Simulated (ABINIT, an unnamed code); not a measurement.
# How the form of the self-energy moves the gap of KF (Pm-3m), part 2 of 2

How much does the gap of KF (Pm-3m) depend on the approximation to the self-energy?

ABINIT 10.8.3.22 (patched build); LDA and many-body steps on it, plane waves. Known limits of the many-body steps: not at the basis limit; coarse k mesh.

So far. Step 5 (G0W0, Hybertsen-Louie plasmon pole): Against G0W0 in ABINIT (4×4×4 mesh, 40 bands, screening to 114.3 eV, Godby-Needs plasmon pole), the gap moves by +0.558 eV. Step 6 (G0W0, Engel-Farid plasmon pole): Against G0W0 in ABINIT (4×4×4 mesh, 40 bands, screening to 114.3 eV, Godby-Needs plasmon pole), the gap moves by −0.048 eV.

## 7. One-shot COHSEX

This step: one-shot COHSEX on LDA, plane waves, norm-conserving pseudopotentials.

File run.abi:

```
acell 3*1.0 Angstrom
rprim 
  3.258955000000 0.000000000000 0.000000000000
  0.000000000000 3.258955000000 0.000000000000
  0.000000000000 0.000000000000 3.258955000000
ntypat 2
znucl 19 9
natom 2
typat 1 2
xred 
  0.000000000000 0.000000000000 0.000000000000
  0.500000000000 0.500000000000 0.500000000000
pp_dirpath "pseudos"
pseudos "K.upf, F.upf"
ecut 36
ngkpt 4 4 4
nshiftk 1
shiftk 0 0 0
kptopt 1
chksymbreak 0
istwfk *1
occopt 1
irdwfk 1
optdriver 4
nband 40
gwcalctyp 7
ecutsigx 36
symsigma 1
nkptgw 2
kptgw 
  0.5000000000 0.5000000000 0.0000000000
  0.0000000000 0.0000000000 0.0000000000
bdgw 
  6 10
  6 11
ecuteps 4.2
irdscr 1
indata_prefix "in"
outdata_prefix "out"
tmpdata_prefix "tmp"
```

Run with:

```console
$ abinit run.abi > log
```

Numbers of over 12 decimals in the logs are rounded to 6 here.

What it wrote:

```text
.Version 10.8.3.22 of ABINIT. v10.8.2 released Aug 2026.

 Symmetries : space group Pm -3 m (#221); Bravais cP (primitive cubic)
[... echo of the input left out ...]
== DATASET  1 ==================================================================
-   mpi_nproc: 1, omp_nthreads: -1 (-1 if OMP is not activated)

--- !DatasetInfo
iteration_state: {dtset: 1, }
dimensions: {natom: 2, nkpt: 10, mband: 40, nsppol: 1, nspinor: 1, nspden: 1, mpw: 2469, }
cutoff_energies: {ecut:  36.0, pawecutdg:  -1.0, }
[...]
Band     E0 <VxcDFT>   SigX SigC(E0)      Z dSigC/dE  Sig(E)    E-E0       E
[...]
10   8.882 -10.760  -4.750  -4.196   1.000   0.000  -8.946   1.813  10.696
       11   8.882 -10.760  -4.750  -4.196   1.000   0.000  -8.946   1.813  10.696

== END DATASET(S) ==============================================================
================================================================================

 -outvars: echo values of variables after computation  --------
           etotal      0.0000000000E+00
            nband          40
             nkpt          10
          spgroup         221
 [... the other variables as echoed above ...]

 Calculation completed.
```

This step gave:

| Item | Value |
| --- | --- |
| quasiparticle gap on the points computed | 11.22 eV |
| starting gap on the mesh | 5.937 eV |
| k of the valence top | 0.5, 0.5, 0 |
| k of the conduction bottom | 0, 0, 0 |
| least direct quasiparticle gap on the computed points | 11.32 eV |

Against G0W0 in ABINIT (4×4×4 mesh, 40 bands, screening to 114.3 eV, Godby-Needs plasmon pole), the gap moves by +1.287 eV.

## 8. One-shot Hartree-Fock

This step: one-shot Hartree-Fock on LDA, plane waves, norm-conserving pseudopotentials.

Changes to run.abi since step 7:

```diff
@@ -24,4 +24,4 @@
 optdriver 4
-nband 40
-gwcalctyp 7
+nband 12
+gwcalctyp 5
 ecutsigx 36
@@ -35,4 +35,4 @@
   6 11
-ecuteps 4.2
-irdscr 1
+ixc_sigma 40
+fftgw 31
 indata_prefix "in"
```

Run with:

```console
$ abinit run.abi > log
```

What it wrote:

```text
.Version 10.8.3.22 of ABINIT. v10.8.2 released Aug 2026.

 Symmetries : space group Pm -3 m (#221); Bravais cP (primitive cubic)
[... echo of the input left out ...]
== DATASET  1 ==================================================================
-   mpi_nproc: 1, omp_nthreads: -1 (-1 if OMP is not activated)

--- !DatasetInfo
iteration_state: {dtset: 1, }
dimensions: {natom: 2, nkpt: 10, mband: 12, nsppol: 1, nspinor: 1, nspden: 1, mpw: 2469, }
cutoff_energies: {ecut:  36.0, pawecutdg:  -1.0, }
[...]
Band     E0 <VxcDFT>   SigX SigC(E0)      Z dSigC/dE  Sig(E)    E-E0       E
[...]
10   8.882 -10.760  -4.750   0.000   1.000   0.000  -4.750   6.010  14.892
       11   8.882 -10.760  -4.750   0.000   1.000   0.000  -4.750   6.010  14.892

== END DATASET(S) ==============================================================
================================================================================

 -outvars: echo values of variables after computation  --------
           etotal      0.0000000000E+00
            nband          12
             nkpt          10
          spgroup         221
 [... the other variables as echoed above ...]

 Calculation completed.
```

Numbers from this step:

```yaml
quasiparticle_gap_on_the_points_computed: 18.81 eV
starting_gap_on_the_mesh: 5.937 eV
k_of_the_valence_top: 0.5, 0.5, 0
k_of_the_conduction_bottom: 0, 0, 0
least_direct_quasiparticle_gap_on_the_computed_points: 18.81 eV
```

Against G0W0 in ABINIT (4×4×4 mesh, 40 bands, screening to 114.3 eV, Godby-Needs plasmon pole), the gap moves by +8.874 eV.

## 9. Screening, 4×4×4 mesh, 40 bands, screening to 114.3 eV

This step: RPA screening on LDA, plane waves, norm-conserving pseudopotentials.

Changes to run.abi since step 8:

```diff
@@ -23,16 +23,14 @@
 irdwfk 1
-optdriver 4
-nband 12
-gwcalctyp 5
-ecutsigx 36
-symsigma 1
-nkptgw 2
-kptgw 
-  0.5000000000 0.5000000000 0.0000000000
-  0.0000000000 0.0000000000 0.0000000000
-bdgw 
-  6 10
-  6 11
-ixc_sigma 40
-fftgw 31
+optdriver 3
+nband 40
+ecuteps 4.2
+inclvkb 2
+awtr 1
+symchi 1
+gwcalctyp 2
+nfreqre 16
+freqremax 40 eV
+nfreqim 8
+spmeth 1
+nomegasf 120
 indata_prefix "in"
```

Run with:

```console
$ abinit run.abi > log
```

What it wrote:

```text
.Version 10.8.3.22 of ABINIT. v10.8.2 released Aug 2026.

 Symmetries : space group Pm -3 m (#221); Bravais cP (primitive cubic)
[... echo of the input left out ...]
== DATASET  1 ==================================================================
-   mpi_nproc: 1, omp_nthreads: -1 (-1 if OMP is not activated)

--- !DatasetInfo
iteration_state: {dtset: 1, }
dimensions: {natom: 2, nkpt: 10, mband: 40, nsppol: 1, nspinor: 1, nspden: 1, mpw: 2469, }
cutoff_energies: {ecut:  36.0, pawecutdg:  -1.0, }
electrons: {nelect:   1.60000000E+01, charge:   0.00000000E+00, occopt:   1.00000000E+00, tsmear:   1.00000000E-02, }

 SCREENING: Calculation of the susceptibility and dielectric matrices

 Based on a program developped by R.W. Godby, V. Olevano, G. Onida, and L. Reining.
 Incorporated in ABINIT by V. Olevano, G.-M. Rignanese, and M. Torrent.
.Using double precision arithmetic ; gwpc =  8

[... cell and pseudopotentials left out ...]
--------------------------------------------------------------------------------

 ==== K-mesh for the wavefunctions ====
 Number of points in the irreducible wedge :    10
[... list of points left out ...]
 Together with 48 symmetry operations and time-reversal symmetry
 yields    64 points in the full Brillouin Zone.

 ==== Q-mesh for the screening function ====
 Number of points in the irreducible wedge :    10
[... list of points left out ...]
 Together with 48 symmetry operations and time-reversal symmetry
 yields    64 points in the full Brillouin Zone.

 setmesh: FFT mesh size selected  =    24x   24x   24
          total number of points  =        13824

 vcoul_init : cutoff-mode = AUXILIARY_FUNCTION
 q-points for optical limit:   1
     1)      0.000010    0.000020    0.000030

- screening: taking advantage of time-reversal symmetry
- Maximum band index for partially occupied states nbvw = 8
- Remaining bands to be divided among processors   nbcw = 32
- Number of bands treated by each node ~32

 Number of electrons calculated from density =   16.0000; Expected =   16.0000
 average of density, n =  0.068500
 r_s =    1.5161
 omega_plasma =   25.2464 [eV]

 calculating chi0 at frequencies [eV] :
  1    0.000000E+00    0.000000E+00
  2    2.666667E+00    0.000000E+00
  3    5.333333E+00    0.000000E+00
[...]
23    0.000000E+00    6.429823E+01
 24    0.000000E+00    9.053261E+01

--------------------------------------------------------------------------------
  q-point number  1        q = ( 0.000000, 0.000000, 0.000000) [r.l.u.]
--------------------------------------------------------------------------------
[... chi0 elements left out ...]
  [... further frequencies ...]

 No. of calculated frequencies >  15, stop printing
 For q-point:  0.000010 0.000020 0.000030
  dielectric constant =   2.1008
  dielectric constant without local fields =   2.3005

  Average fulfillment of the sum rule on Im[epsilon] for q-point    1 :     42.84  [%]
[... wings left out ...]
  q-point number  2        q = ( 0.250000, 0.000000, 0.000000) [r.l.u.]
--------------------------------------------------------------------------------
[... chi0 elements left out ...]
  [... further frequencies ...]

 No. of calculated frequencies >  15, stop printing
  Average fulfillment of the sum rule on Im[epsilon] for q-point    2 :     59.37  [%]

 [... 8 further q-points ...]
```

This step gave:

| Quantity | Value |
| --- | --- |
| ε∞ with local fields, on this mesh, along the program's q direction | 2.101 |
| the same without local fields | 2.300 |
| plasma frequency | 25.25 eV |
| plane waves in the screening matrix | 93 |

## 10. G0W0, contour deformation

This step: G0W0 on LDA, plane waves, norm-conserving pseudopotentials.

Changes to run.abi since step 9:

```diff
@@ -23,14 +23,16 @@
 irdwfk 1
-optdriver 3
+optdriver 4
 nband 40
+gwcalctyp 2
+ecutsigx 36
+symsigma 1
+nkptgw 2
+kptgw 
+  0.5000000000 0.5000000000 0.0000000000
+  0.0000000000 0.0000000000 0.0000000000
+bdgw 
+  6 10
+  6 11
 ecuteps 4.2
-inclvkb 2
-awtr 1
-symchi 1
-gwcalctyp 2
-nfreqre 16
-freqremax 40 eV
-nfreqim 8
-spmeth 1
-nomegasf 120
+irdscr 1
 indata_prefix "in"
```

Run with:

```console
$ abinit run.abi > log
```

What it wrote:

```text
.Version 10.8.3.22 of ABINIT. v10.8.2 released Aug 2026.

 Symmetries : space group Pm -3 m (#221); Bravais cP (primitive cubic)
[... echo of the input left out ...]
== DATASET  1 ==================================================================
-   mpi_nproc: 1, omp_nthreads: -1 (-1 if OMP is not activated)

--- !DatasetInfo
iteration_state: {dtset: 1, }
dimensions: {natom: 2, nkpt: 10, mband: 40, nsppol: 1, nspinor: 1, nspden: 1, mpw: 2469, }
cutoff_energies: {ecut:  36.0, pawecutdg:  -1.0, }
[...]
Band     E0 <VxcDFT>   SigX SigC(E0)      Z dSigC/dE  Sig(E)    E-E0       E
[...]
11   8.882 -10.760  -4.750  -2.846   0.878  -0.139  -7.981   2.778  11.661
       11   0.000   0.000   0.000   0.000   0.000   0.000   0.000   0.000   0.000

== END DATASET(S) ==============================================================
================================================================================

 -outvars: echo values of variables after computation  --------
           etotal      0.0000000000E+00
            nband          40
             nkpt          10
          spgroup         221
 [... the other variables as echoed above ...]

 Calculation completed.
```

Hardware: 1 MPI rank.

Numbers from this step:

```
G0W0 gap on the points computed              : 9.86 eV
starting gap on the mesh                     : 5.937 eV
k of the valence top                         : 0.5, 0.5, 0
k of the conduction bottom                   : 0, 0, 0
least direct G0W0 gap on the computed points : 9.92 eV
```

Against G0W0 in ABINIT (4×4×4 mesh, 40 bands, screening to 114.3 eV, Godby-Needs plasmon pole), the gap moves by −0.078 eV.

## 11. The runs together

```
                               run   mesh  bands  screening cutoff (eV)  DFT gap (eV)  gap on the mesh (eV)  direct (eV)  ε∞ used
    G0W0, Godby-Needs plasmon pole  4×4×4     40                  114.3         5.937                 9.938       10.000     2.10
G0W0, Hybertsen-Louie plasmon pole  4×4×4     40                  114.3         5.937                10.496       10.546     2.10
    G0W0, Engel-Farid plasmon pole  4×4×4     40                  114.3         5.937                 9.890        9.953     2.10
                   one-shot COHSEX  4×4×4     40                  114.3         5.937                11.225       11.316     2.10
             one-shot Hartree-Fock  4×4×4      -                      -         5.937                18.812       18.813        -
         G0W0, contour deformation  4×4×4     40                  114.3         5.937                 9.860        9.920     2.10
```

## 12. Results

* G0W0, Godby-Needs plasmon pole: 9.938 eV
* G0W0, Hybertsen-Louie plasmon pole: 10.496 eV
* G0W0, Engel-Farid plasmon pole: 9.890 eV
* one-shot COHSEX: 11.225 eV
* one-shot Hartree-Fock: 18.812 eV
* G0W0, contour deformation: 9.860 eV
* known limits: not at the basis limit; coarse k mesh

G0W0, Hybertsen-Louie plasmon pole: +0.558 eV against G0W0, Godby-Needs plasmon pole. G0W0, Engel-Farid plasmon pole: −0.048 eV against G0W0, Godby-Needs plasmon pole. One-shot COHSEX: +1.287 eV against G0W0, Godby-Needs plasmon pole. One-shot Hartree-Fock: +8.874 eV against G0W0, Godby-Needs plasmon pole. G0W0, contour deformation: −0.078 eV against G0W0, Godby-Needs plasmon pole. Bare exchange alone opens the gap to 18.81 eV; against G0W0, correlation takes back 8.87 eV. Static COHSEX lies above G0W0: it lacks the factor Z and overstates the Coulomb hole of the filled states. Bands and cutoff are finite, so the gap is not at the basis limit. The miss can reach some tenths of an eV and take either sign; the mesh is an error of its own. In the G0W0 runs levels were corrected at 2 k points alone, so a gap called «on the mesh» is the least over those, and an edge elsewhere would be missed. The 4×4×4 mesh is coarse for this cell, which bears on the long-range parts of exchange and screening.

[Paths, hosts, dates, memory and timing lines, banners, echoed tables and standing remarks are left out of the program output.]

[Logs are printed without paths, hosts, clocks, repeated set-up lines and the standing remarks that a program may print on its own settings, such as how far it seeks lower states.]

[Runs of the session that timed out or met a known fault of the program may be left out.]

[Hosts, paths, dates, database ids (printed as entryN), source tags and the programs' standing remarks are cut or masked in the printed files.]

[G0W0 gaps are taken among the corrected bands and points alone; a level outside them can change the order at an edge.]

[Where the unnamed code stands beside ABINIT at settings called matched, ABINIT's density can come from a denser mesh and the files from another edition; pairs whose starting gaps differed by over 0.03 eV were left out, so agreement reads better than it is.]
